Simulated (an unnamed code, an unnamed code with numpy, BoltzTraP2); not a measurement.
# InP: Seebeck coefficient, 300 K against p-type doping, fitted and tested on a withheld row

The database entry behind the starting cell differs from later determinations by our own check (0.1 to 0.3 % short, probably kX units), so it need not match the best structure at ambient conditions.

System: InP, 1 In and 1 P in the cell, space group F-43m. Cell as run: a = 4.144, b = 4.144, c = 4.144 Å, angles 60.0, 60.0, 60.0°, 2 atoms. From the study “InP: band edges, effective masses and transport”.

Method: DFT LDA, scalar-relativistic, plane waves, PAW (unnamed code). Settings shared by all rows: cutoff 420 eV, Gaussian occupations. The valence top is 3-fold degenerate, so holes have several branches whose masses depend on direction. Spin–orbit coupling, left out here, would split a branch off, which lowers the hole density of states and the p-type Seebeck coefficient. Semilocal functionals usually give gaps that are too small, and light masses that are too light along with them. Spin–orbit coupling is left out, which can shift and split bands of the heavier elements. The cell is held at the given size, where this functional leaves a pressure of -1.2 GPa; gaps, masses and elastic constants belong to that cell.

Boltzmann transport in rigid bands with a constant relaxation time, without phonon drag. Mean of the diagonal.

Computed values, one withheld:

```
p-type doping (cm⁻³)  Seebeck coefficient, 300 K (μV/K)
            1.000e17                              750.6
            1.000e18                              552.4
            3.000e18                              458.0
            1.000e19                                  ?
            3.000e19                              263.0
            1.000e20                              165.3
            3.000e20                               88.0
            1.000e21                               43.0
```

Q: Fit the rows given and predict the Seebeck coefficient, 300 K at p-type doping = 1.000e19 cm⁻³.

**Law.** For a non-degenerate semiconductor the Seebeck coefficient moves by (k/e) ln 10 = 198 μV/K for each decade of carriers, a straight line in log10 n. Only rows with |S| over 200 μV/K (a picked bound, near the onset of degeneracy) and past any maximum of |S| are used. In symbols, S = c0 + c1 log10 n, with Seebeck coefficient, 300 K in μV/K.

**Fit.** Least squares on 4 rows: the means are 18.2385 for log10 n and 506 for the value; the sums about the means are Sxx = 3.18153 and Sxy = -626.407. So c1 = Sxy/Sxx = -196.889 and c0 = 506 − c1 × 18.2385 = 4096.95.

```
p-type doping (cm⁻³)  log10 n  computed     fit  computed − fit
            1.000e17       17     750.6  749.84            0.76
            1.000e18       18     552.4  552.95           -0.55
            3.000e18   18.477     458.0  459.03           -1.03
            3.000e19   19.477     263.0  262.14            0.86
```

The slope is -197 μV/K a decade, 99 % of the non-degenerate 198.

**Prediction.** At p-type doping = 1.000e19 cm⁻³, log10 n = 19, so the law predicts 356.06 μV/K. The computed value is 355.3 μV/K, 0.76 below the prediction (0.2 % of it). The row lies between fitted rows, so this is an interpolation. The miss is about equal to the rms residual of the fit, 0.82.

Measured cost of this study's runs, whether or not they are used above (unnamed code, LDA, InP, 2 atoms, cutoff 420 eV), all on 2 threads of Intel Xeon 6975P-C (Granite Rapids), shared host:

| run | k-mesh | dense mesh | runs | wall time |
| --- | --- | --- | --- | --- |
| SCF | 6×6×6 | – | 1 | 0.57 s |
| SCF | 10×10×10 | – | 2 | 1.7 s each |
| SCF, dense-mesh levels and bands, from a saved state | 10×10×10 | 20×20×20 | 1 | 5.3 s |
| SCF and states at listed k-points, from a saved state | 10×10×10 | – | 1 | 3.8 s |

[Launcher and loader lines and one remark on files are left out of these logs.]

[Logs are printed without paths, hosts, clocks, repeated set-up lines and the standing remarks that a program may print on its own settings, such as how far it seeks lower states.]

[Hosts, paths, dates, database ids (printed as entryN), source tags and the programs' standing remarks are cut or masked in the printed files.]
